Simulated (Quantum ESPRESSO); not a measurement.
# Magnetic state of NiTe2 (Melonite) from several starts

Does NiTe2 (Melonite) prefer parallel or opposed moments, or none?

Calculated with Quantum ESPRESSO 7.5; PBE with U = 6 eV on Ni d (ortho-atomic projectors); plane waves with GBRV 1.5 PBE potentials, no spin-orbit coupling.

The database entry behind the starting cell differs from later determinations by our own check (c about 0.7 % long), so it need not match the best structure at ambient conditions.

## (1) The structure

Symmetry: P-3m1, No. 164, trigonal system. Conventional cell: a = 3.861 Å, b = 3.861 Å, c = 5.297 Å, α = 90.00°, β = 90.00°, γ = 120.00°. Nearest to Ni lie 6 Te at 2.59 Å. Nearest to Te lie 3 Ni at 2.59 Å. Farther neighbours and most contacts between anions are not listed.

The cell comes from the Crystallography Open Database.

## (2) Start 1: ferro +

The signs are those of the starting moments on the seeded atoms, the atoms that are given a moment.

pw.in reads:

```
&CONTROL
  calculation = 'scf'
  prefix = 'pwscf'
  outdir = './tmp'
  pseudo_dir = './pseudo'
  disk_io = 'nowf'
  tprnfor = .true.
  tstress = .true.
/
&SYSTEM
  ibrav = 0
  celldm(1) = 8
  nat = 3
  ntyp = 2
  ecutwfc = 40
  ecutrho = 280
  nbnd = 23
  occupations = 'smearing'
  smearing = 'fd'
  degauss = 0.00367493
  nspin = 2
  starting_magnetization(1) = 0.1111
  starting_magnetization(2) = 0
/
&ELECTRONS
  conv_thr = 6d-09
  electron_maxstep = 150
  mixing_beta = 0.3
/
ATOMIC_SPECIES
Ni     58.6934 ni_pbe_v1.4.uspp.F.UPF
Te    127.6000 te_pbe_v1.uspp.F.UPF
CELL_PARAMETERS alat
   0.9120290708975    0.0000000000000    0.0000000000000
  -0.4560145354488    0.7898403443844    0.0000000000000
   0.0000000000000    0.0000000000000    1.2512349102678
ATOMIC_POSITIONS crystal
Ni      0.0000000000    0.0000000000    0.0000000000
Te      0.3333333333    0.6666666667    0.2500000000
Te      0.6666666667    0.3333333333    0.7500000000
K_POINTS automatic
6 6 6 0 0 0
HUBBARD {ortho-atomic}
U Ni-3d 6.0000
```

Run with:

```bash
OMP_NUM_THREADS=1 mpirun -n 2 pw.x -nk 2 -in pw.in > pw.out
```

The log of the run:

```text
Program PWSCF v.7.5 starts

     Message from routine setup:
     using ibrav=0 with symmetry is DISCOURAGED, use correct ibrav instead

     K-points division:     npool     =       2
     Subspace diagonalization in iterative solution of the eigenvalue problem:

     G-vector sticks info
     --------------------
     sticks:   dense  smooth     PW     G-vecs:    dense   smooth      PW
     Sum        1039     583    187                36443    15767    2621

     Using Slab Decomposition

     bravais-lattice index     =            0
     lattice parameter (alat)  =       8.0000  a.u.
     unit-cell volume          =     461.4842 (a.u.)^3
     number of atoms/cell      =            3
     number of atomic types    =            2
     number of electrons       =        30.00
     number of Kohn-Sham states=           23
     kinetic-energy cutoff     =      40.0000  Ry
     charge density cutoff     =     280.0000  Ry
     scf convergence threshold =      6.0E-09
     mixing beta               =       0.3000
     number of iterations used =            8  plain     mixing
     Exchange-correlation= SLA  PW   PBE  PBE
                           (   1   4   3   4   0   0   0)
     Hubbard projectors: ortho-atomic
     Hubbard parameters of DFT+U (Dudarev formulation) in eV:
     U(Ni-3d) =  6.0000

     Internal variables: lda_plus_u =T, lda_plus_u_kind = 0

     Internal variables: orbital_resolved =F, hub_pot_fix =F, apply_U = F

     celldm(1)=   8.000000  celldm(2)=   0.000000  celldm(3)=   0.000000
     celldm(4)=   0.000000  celldm(5)=   0.000000  celldm(6)=   0.000000

     crystal axes: (cart. coord. in units of alat)
               a(1) = (   0.912029   0.000000   0.000000 )
               a(2) = (  -0.456015   0.789840   0.000000 )
               a(3) = (   0.000000   0.000000   1.251235 )

     reciprocal axes: (cart. coord. in units 2 pi/alat)
               b(1) = (  1.096456  0.633039 -0.000000 )
               b(2) = (  0.000000  1.266079  0.000000 )
               b(3) = (  0.000000 -0.000000  0.799210 )

     PseudoPot. # 1 for Ni read from file:
     ni_pbe_v1.4.uspp.F.UPF
     Pseudo is Ultrasoft + core correction, Zval = 18.0
     Generated by new atomic code, or converted to UPF format
     Using radial grid of  865 points,  6 beta functions with:
                l(1) =   0
                l(2) =   0
                l(3) =   1
                l(4) =   1
                l(5) =   2
                l(6) =   2
     Q(r) pseudized with 10 coefficients,  rinner =    0.980   0.980   0.980
                                                       0.980   0.980

     PseudoPot. # 2 for Te read from file:
     te_pbe_v1.uspp.F.UPF
     Pseudo is Ultrasoft + core correction, Zval =  6.0
     Generated by new atomic code, or converted to UPF format
     Using radial grid of  891 points,  5 beta functions with:
                l(1) =   0
                l(2) =   0
                l(3) =   1
                l(4) =   1
                l(5) =   2
     Q(r) pseudized with  6 coefficients,  rinner =    1.800   1.800   1.800
                                                       1.800   1.800

     atomic species   valence    mass     pseudopotential
     Ni               18.00    58.69340     Ni( 1.00)
     Te                6.00   127.60000     Te( 1.00)

     Starting magnetic structure
     atomic species   magnetization
     Ni              0.111
     Te              0.000

     12 Sym. Ops., with inversion, found

   Cartesian axes

     site n.     atom                  positions (alat units)
         1        Ni     tau(   1) = (   0.0000000   0.0000000   0.0000000  )
         2        Te     tau(   2) = (  -0.0000000   0.5265602   0.3128087  )
         3        Te     tau(   3) = (   0.4560145   0.2632801   0.9384262  )

     number of k points=    34  Fermi-Dirac smearing, width (Ry)=  0.0037
                       cart. coord. in units 2pi/alat
        k(    1) = (   0.0000000   0.0000000   0.0000000), wk =   0.0046296
        k(    2) = (   0.0000000   0.0000000   0.1332017), wk =   0.0092593
        k(    3) = (   0.0000000   0.0000000   0.2664035), wk =   0.0092593
        k(    4) = (   0.0000000   0.0000000  -0.3996052), wk =   0.0046296
        k(    5) = (   0.0000000   0.2110131   0.0000000), wk =   0.0277778
        [... 29 further k-points ...]

     Dense  grid:    36443 G-vectors     FFT dimensions: (  40,  40,  54)

     Smooth grid:    15767 G-vectors     FFT dimensions: (  30,  30,  45)

     Check: negative core charge=   -0.000002
     Generating pointlists ...
     new r_m :   0.2526 (alat units)  2.0211 (a.u.) for type    1
     new r_m :   0.2526 (alat units)  2.0211 (a.u.) for type    2

     Initial potential from superposition of free atoms

     starting charge      27.9996, renormalised to      30.0000

     STARTING HUBBARD OCCUPATIONS:

     =================== HUBBARD OCCUPATIONS ===================
     ------------------------ ATOM    1 ------------------------
     Tr[ns(  1)] (up, down, total) =   5.00000  3.00000  8.00000
     Atomic magnetic moment for atom   1 =   2.00000
     [... lines left out ...]
     Number of occupied Hubbard levels =    8.0000

     Atomic wfc used for Hubbard projectors are orthogonalized

     Starting wfcs are   21 randomized atomic wfcs +    2 random wfcs

     Self-consistent Calculation

     iteration #  1     ecut=    40.00 Ry     beta= 0.30
     Davidson diagonalization with overlap
     ethr =  1.00E-02,  avg # of iterations =  6.2

     =================== HUBBARD OCCUPATIONS ===================
     ------------------------ ATOM    1 ------------------------
     Tr[ns(  1)] (up, down, total) =   2.06021  0.50160  2.56181
     Atomic magnetic moment for atom   1 =   1.55861
     [... lines left out ...]
     Number of occupied Hubbard levels =    2.5618

     total energy              =    -383.08691381 Ry
     estimated scf accuracy    <      37.22388554 Ry

     total magnetization       =     1.65 Bohr mag/cell
     absolute magnetization    =     1.85 Bohr mag/cell

     iteration #  2     ecut=    40.00 Ry     beta= 0.30
     Davidson diagonalization with overlap
     ethr =  1.00E-02,  avg # of iterations =  3.0

     total energy              =    -395.23225735 Ry
     estimated scf accuracy    <      22.42006167 Ry

     total magnetization       =     0.05 Bohr mag/cell
     absolute magnetization    =     0.16 Bohr mag/cell

     iteration #  3     ecut=    40.00 Ry     beta= 0.30
     Davidson diagonalization with overlap
     ethr =  1.00E-02,  avg # of iterations =  2.0

     total energy              =    -395.22514144 Ry
     estimated scf accuracy    <       5.70207584 Ry

     total magnetization       =     0.15 Bohr mag/cell
     absolute magnetization    =     0.15 Bohr mag/cell

     [... further iterations left out ...]

     iteration # 27     ecut=    40.00 Ry     beta= 0.30
     Davidson diagonalization with overlap
     ethr =  2.28E-08,  avg # of iterations =  1.7

     total energy              =    -396.10852672 Ry
     estimated scf accuracy    <       0.00000179 Ry

     total magnetization       =     0.05 Bohr mag/cell
     absolute magnetization    =     0.14 Bohr mag/cell

     iteration # 28     ecut=    40.00 Ry     beta= 0.30
     Davidson diagonalization with overlap
     ethr =  5.96E-09,  avg # of iterations =  1.1

     total energy              =    -396.10852740 Ry
     estimated scf accuracy    <       0.00000002 Ry

     total magnetization       =     0.05 Bohr mag/cell
     absolute magnetization    =     0.14 Bohr mag/cell

     iteration # 29     ecut=    40.00 Ry     beta= 0.30
     Davidson diagonalization with overlap
     ethr =  6.70E-11,  avg # of iterations =  2.9

     total energy              =    -396.10852791 Ry
     estimated scf accuracy    <       0.00000001 Ry

     total magnetization       =     0.05 Bohr mag/cell
     absolute magnetization    =     0.13 Bohr mag/cell

     iteration # 30     ecut=    40.00 Ry     beta= 0.30
     Davidson diagonalization with overlap
     ethr =  3.39E-11,  avg # of iterations =  2.0

     Magnetic moment per site  (integrated on atomic sphere of radius R)
     atom   1 (R=0.253)  charge= 17.0328  magn=  0.0855
     atom   2 (R=0.253)  charge=  2.7968  magn= -0.0101
     atom   3 (R=0.253)  charge=  2.7968  magn= -0.0101

     End of self-consistent calculation

     =================== HUBBARD OCCUPATIONS ===================
     ------------------------ ATOM    1 ------------------------
     Tr[ns(  1)] (up, down, total) =   4.49106  4.40511  8.89618
     Atomic magnetic moment for atom   1 =   0.08595
     [... lines left out ...]
     Number of occupied Hubbard levels =    8.8962

     [... lines left out ...]
     the Fermi energy is     9.4379 ev

!    total energy              =    -396.10852802 Ry
     estimated scf accuracy    <          9.6E-10 Ry
     smearing contrib. (-TS)   =      -0.00066811 Ry
     internal energy E=F+TS    =    -396.10785991 Ry

     The total energy is F=E-TS. E is the sum of the following terms:
     one-electron contribution =    -346.48708651 Ry
     hartree contribution      =     187.11801198 Ry
     xc contribution           =     -64.63847208 Ry
     ewald contribution        =    -172.29741308 Ry
     Hubbard energy            =       0.19709978 Ry

     total magnetization       =     0.05 Bohr mag/cell
     absolute magnetization    =     0.13 Bohr mag/cell

     convergence has been achieved in  30 iterations

     Forces acting on atoms (cartesian axes, Ry/au):

     atom    1 type  1   force =     0.00000000    0.00000000    0.00000000
     atom    2 type  2   force =     0.00000000    0.00000000    0.00155206
     atom    3 type  2   force =    -0.00000000   -0.00000000   -0.00155206

     Total force =     0.002195     Total SCF correction =     0.000016

     Computing stress (Cartesian axis) and pressure

          total   stress  (Ry/bohr**3)                   (kbar)     P=        2.99
   0.00006378   0.00000000   0.00000000            9.38        0.00        0.00
   0.00000000   0.00006378   0.00000000            0.00        9.38        0.00
  -0.00000000  -0.00000000  -0.00006661           -0.00       -0.00       -9.80

=------------------------------------------------------------------------------=
   JOB DONE.
=------------------------------------------------------------------------------=
```

Wall time 2.5 min (2 MPI ranks of Arm Neoverse N1, shared host); peak memory 0.36 GiB.

Spin moment in the atom's sphere by atom:

| atom | spin moment in the atom's sphere (μB) |
| --- | --- |
| Ni1 | 0.0855 |
| Te2 | -0.0101 |
| Te3 | -0.0101 |

This step gave:

```
smearing term TS       : 0.009090 eV
pressure               : 0.2989 GPa
magnetization          : 0.046 μB
absolute magnetization : 0.131 μB
final state            : weakly magnetic
```

(Part 1 of 3 ends here.)

[Logs and program files are shortened in this print: banners, set-up blocks, solver, clock and traceback lines can be left out without a mark of their own.]

[Logs are printed without paths, hosts, clocks, repeated set-up lines and the standing remarks that a program may print on its own settings, such as how far it seeks lower states.]

[Hosts, paths, dates, database ids (printed as entryN), source tags and the programs' standing remarks are cut or masked in the printed files.]

[Where a cell is said to come from a database of computed structures, the database is the Materials Project.]
